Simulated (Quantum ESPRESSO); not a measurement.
# BaO (Fm-3m): a worked LO-TO splitting

How high does the longitudinal optical mode of BaO (Fm-3m) lie, given the transverse one, the Born charge and ε∞?

Program: Quantum ESPRESSO 7.5. Level of theory: DFT LDA, scalar-relativistic, plane waves, PseudoDojo norm-conserving pseudopotentials. Results are calculated unless marked as measured.

The database entry behind the starting cell differs from later determinations by our own check (0.1 to 0.3 % short, probably kX units), so it need not match the best structure at ambient conditions.

## (1) The relaxed structure

Symmetry: Fm-3m, No. 225, cubic system. Conventional cell: a = 5.452 Å, b = 5.452 Å, c = 5.452 Å, α = 90.00°, β = 90.00°, γ = 90.00°. Ba has 6 O at 2.73 Å nearest. Nearest to O lie 6 Ba at 2.73 Å. Farther neighbours and most contacts between anions are not listed.

This is the cell after its relaxation at this level of theory, not the database cell from which that began.

## (2) What the response run gave

A linear-response run on the relaxed cell, with the response to an electric field; only its zone-centre results are used. Cutoff 84 Ry, k mesh 8×8×8.

The program printed:

```text
[banners, grids, parts of the stress and lines that vanish by symmetry left out]
Program PHONON v.7.5
     Reading xml data from directory:

[...]
Exchange-correlation= PW
                           (   1   4   0   0   0   0   0)
[...]
kinetic-energy cut-off    =      84.0000  Ry
     charge density cut-off    =     336.0000  Ry
     convergence threshold     =      1.0E-18
[...]
Exchange-correlation= PW
                           (   1   4   0   0   0   0   0)
[...]
q = (   0.0000000   0.0000000   0.0000000 )
     49 Sym.Ops. (with q -> -q+G )
     G cutoff =  451.7300  (  28475 G-vectors)     FFT grid: ( 45, 45, 45)
     number of k points=    29
[...]
Mode symmetry, O_h (m-3m)  point group:
[...]
Dielectric constant
[...]
End of electric fields calculation
          Dielectric constant in cartesian axis
          (       4.332327823      -0.000000000      -0.000000000 )
          (      -0.000000000       4.332327823      -0.000000000 )
          (      -0.000000000      -0.000000000       4.332327823 )
          Effective charges (d Force / dE) in cartesian axis without acoustic sum rule applied (asr)
           atom    1  Ba    Mean Z*:        2.79674
      Ex  (        2.79674       -0.00000        0.00000 )
      Ey  (       -0.00000        2.79674        0.00000 )
      Ez  (        0.00000        0.00000        2.79674 )
           atom    2  O     Mean Z*:       -2.79751
      Ex  (       -2.79751       -0.00000        0.00000 )
      Ey  (        0.00000       -2.79751       -0.00000 )
      Ez  (        0.00000        0.00000       -2.79751 )
          Effective charges Sum: Mean:       -0.00076
[...]
Effective charges (d Force / dE) in cartesian axis with asr applied:
           atom    1  Ba    Mean Z*:        2.79712
[...]
atom    2  O     Mean Z*:       -2.79712
[...]
Representation #   1 modes #   1   2   3
[...]
End of self-consistent calculation
     Convergence has been achieved
     Representation #   2 modes #   4   5   6
[...]
End of self-consistent calculation
     Convergence has been achieved
[...]
Dielectric constant in cartesian axis
          (       4.332327823      -0.000000000      -0.000000000 )
          (      -0.000000000       4.332327823      -0.000000000 )
          (      -0.000000000      -0.000000000       4.332327823 )
          Effective charges (d Force / dE) in cartesian axis without acoustic sum rule applied (asr)
           atom    1  Ba    Mean Z*:        2.79674
      Ex  (        2.79674       -0.00000        0.00000 )
      Ey  (       -0.00000        2.79674        0.00000 )
      Ez  (        0.00000        0.00000        2.79674 )
           atom    2  O     Mean Z*:       -2.79751
      Ex  (       -2.79751       -0.00000        0.00000 )
      Ey  (        0.00000       -2.79751       -0.00000 )
      Ez  (        0.00000        0.00000       -2.79751 )
          Effective charges Sum: Mean:       -0.00076
[...]
Effective charges (d Force / dE) in cartesian axis with asr applied:
           atom    1  Ba    Mean Z*:        2.79712
[...]
atom    2  O     Mean Z*:       -2.79712
[...]
q = (    0.000000000   0.000000000   0.000000000 )
[...]
freq (    1) =      -0.035250 [THz] =      -1.175821 [cm-1]
     freq (    2) =      -0.035250 [THz] =      -1.175821 [cm-1]
     freq (    3) =      -0.035250 [THz] =      -1.175821 [cm-1]
     freq (    4) =       2.928364 [THz] =      97.679719 [cm-1]
     freq (    5) =       2.928364 [THz] =      97.679719 [cm-1]
     freq (    6) =       2.928364 [THz] =      97.679719 [cm-1]
[...]
Mode symmetry, O_h (m-3m)  point group:
     freq (   1-   3) =         -1.2  [cm-1]   --> T_1u G_15  G_4- I
     freq (   4-   6) =         97.7  [cm-1]   --> T_1u G_15  G_4- I

   JOB DONE.
```

```csv
quantity,value
cell volume Ω (Å³),40.517
mass of Ba (u),137.327
mass of O (u),15.999
"Born charge of Ba, raw (e)",2.797
"Born charge of O, raw (e)",-2.797
ε∞,4.332
ω(TO) after the sum rule (cm⁻¹),97.8
```

## (3) The calculation

The charges must sum to zero over the cell; taking off their mean, 0.000 e, leaves Z* = 2.797 e on Ba. In the polar mode Ba moves against O, so the reduced mass is μ = 137.33 × 16.00 / 153.33 = 14.330 u.

A longitudinal wave builds up a field that adds to the restoring force: ω(LO)² = ω(TO)² + 4π Z*² / (μ Ω ε∞), in Hartree atomic units. With μ = 26121 electron masses and Ω = 273.42 bohr³ the second term is 3.1775e-06 Ha², or 153055 cm⁻² (1 Ha = 219474.6 cm⁻¹).

So ω(LO) = √(9555 + 153055) = 403.2 cm⁻¹, and by the Lyddane-Sachs-Teller relation ε₀ = ε∞ (ω(LO)/ω(TO))² = 73.73.

## (4) Check against the program

The analysis program adds the same non-analytic term to the full matrix, here for q along (1 0 0).

The program printed:

```text
[banner, memory and clock lines left out]
Program DYNMAT v.7.5

     Reading Dynamical Matrix from file g.dyn
     ...Force constants read
     ...epsilon and Z* read

     Polarizability (A^3 units)
     multiply by 0.473759 for Clausius-Mossotti correction
        10.744231   -0.000000   -0.000000
        -0.000000   10.744231   -0.000000
        -0.000000   -0.000000   10.744231

     IR activities are in (D/A)^2/amu units

# mode   [cm-1]    [THz]      IR
    1     -0.00   -0.0000    0.0000
    2     -0.00   -0.0000    0.0000
    3     -0.00   -0.0000    0.0000
    4     97.75    2.9305   12.5968
    5     97.75    2.9305   12.5968
    6    403.25   12.0892   12.5968
```

ε₀ comes from the program's run without a direction of q.

```csv
quantity,by hand,program
ω(LO) (cm⁻¹),403.2,403.2
ε₀,73.73,73.73
```

## (5) What came out

| Item | Value |
| --- | --- |
| TO mode | 97.75 cm⁻¹ |
| LO mode | 403.2 cm⁻¹ |
| static dielectric constant | 73.73 |

What this shows: The LO mode of BaO (Fm-3m) lies at 403 cm⁻¹, 306 cm⁻¹ above the TO mode; the formula meets the program within 0.1 cm⁻¹, as it must for a cubic crystal with one polar mode. ω(LO)² − ω(TO)² goes with Z*²/ε∞: an error of 5 % in ε∞ would move the LO mode by 9.1 cm⁻¹, and semilocal functionals tend to overestimate ε∞. These are harmonic values at zero temperature, at the volume of this functional, for the structure held cubic; stability elsewhere in the zone is no part of this calculation.

Wall times in the study that this comes from, which may hold more runs than are used here (LDA, BaO, 2 atoms, k-mesh 8×8×8, cutoff 84 Ry), on shared hosts:

| program | run | hardware | runs | wall time |
| --- | --- | --- | --- | --- |
| Quantum ESPRESSO's pw.x | SCF | 4 MPI ranks of Intel Xeon at 2.50GHz (Skylake/Cascade Lake) | 1 | 52 s |
| Quantum ESPRESSO's ph.x | phonons by linear response | 4 MPI ranks of Intel Xeon at 2.50GHz (Skylake/Cascade Lake) | 1 | 7.2 min |
| Quantum ESPRESSO's dynmat.x | zone-centre modes, IR and Raman | 1 thread of Intel Xeon at 2.50GHz (Skylake/Cascade Lake) | 2 | 0.97 to 1.1 s each |

Each time is that of one step. Some steps read the files of earlier runs, which need not all be listed here.

[Host names and launcher messages were left out of these logs when they were recorded.]

[Logs are printed without paths, hosts, clocks, repeated set-up lines and the standing remarks that a program may print on its own settings, such as how far it seeks lower states.]

[Hosts, paths, dates, database ids (printed as entryN), source tags and the programs' standing remarks are cut or masked in the printed files.]
